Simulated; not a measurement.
Some values are withheld and marked by numbers in brackets.

**Ru (P6_3/mmc): electron–phonon coupling and resistivity**

It takes space group P6_3/mmc (No. 194, hexagonal). Conventional cell: a = 2.720 Å, b = 2.720 Å, c = 4.297 Å, α = 90.00°, β = 90.00°, γ = 120.00°. Nearest to Ru lie 12 Ru at 2.66 to 2.72 Å.

* method: DFT PBE, scalar-relativistic, plane waves, PAW
* program: unnamed code
* settings of one run: cutoff 420 eV, 12×12×6 k-mesh, Methfessel-Paxton occupations, smearing width 0.2 eV, 24×24×12 scattering mesh, 3×3×2 q-mesh
* cost: 8 runs, 53 min in all on 4 threads of Arm Neoverse V2, shared host (the runs of this entry)
* notes: The resistivity is not converged: the component that moves most changes by 11 % between the two finest meshes at 300 K. In the run quoted no mode is imaginary at the wavevectors of the 3×3×2 mesh; wavevectors off that mesh are interpolated. Only scattering by harmonic phonons counts; impurities, grain boundaries and thermal expansion are left out.
* run: PBE, q 3×3×2, k 12×12×6, scattering 24×24×12
* coupling constant λ: 0.470
* log mean phonon energy ħω_log: 23 meV
* states at the Fermi level: 0.844 states/eV/spin/cell
* resistivity at 300 K: [1]
* Drude plasma energy: 8.37, 8.37, 9.29 eV (xx, yy, zz)
* resistivity times mean free path: 5.11, 5.11, 3.83 × 10⁻¹⁶ Ω m² (xx, yy, zz)
* Hall coefficient at 300 K: 18, 18, 19 (field along x, y, z) × 10⁻¹¹ m³/C
* change between its two finest scattering meshes: λ 1 %, resistivity at 300 K 11 %
* time of that run: 6.6 min

Fill in the bracketed values.

[1] resistivity at 300 K (Ru (P6_3/mmc)): 7.59, 7.59, 5.76 μΩ cm (xx, yy, zz). The high-temperature form ρ = 2π k_B T λ_tr/(ħ ε₀ ω_p²) gives 8.69 μΩ cm along x at 300 K, against 7.59 from the Boltzmann equation.

[Hosts, paths, dates, database ids (printed as entryN), source tags and the programs' standing remarks are cut or masked in the printed files.]
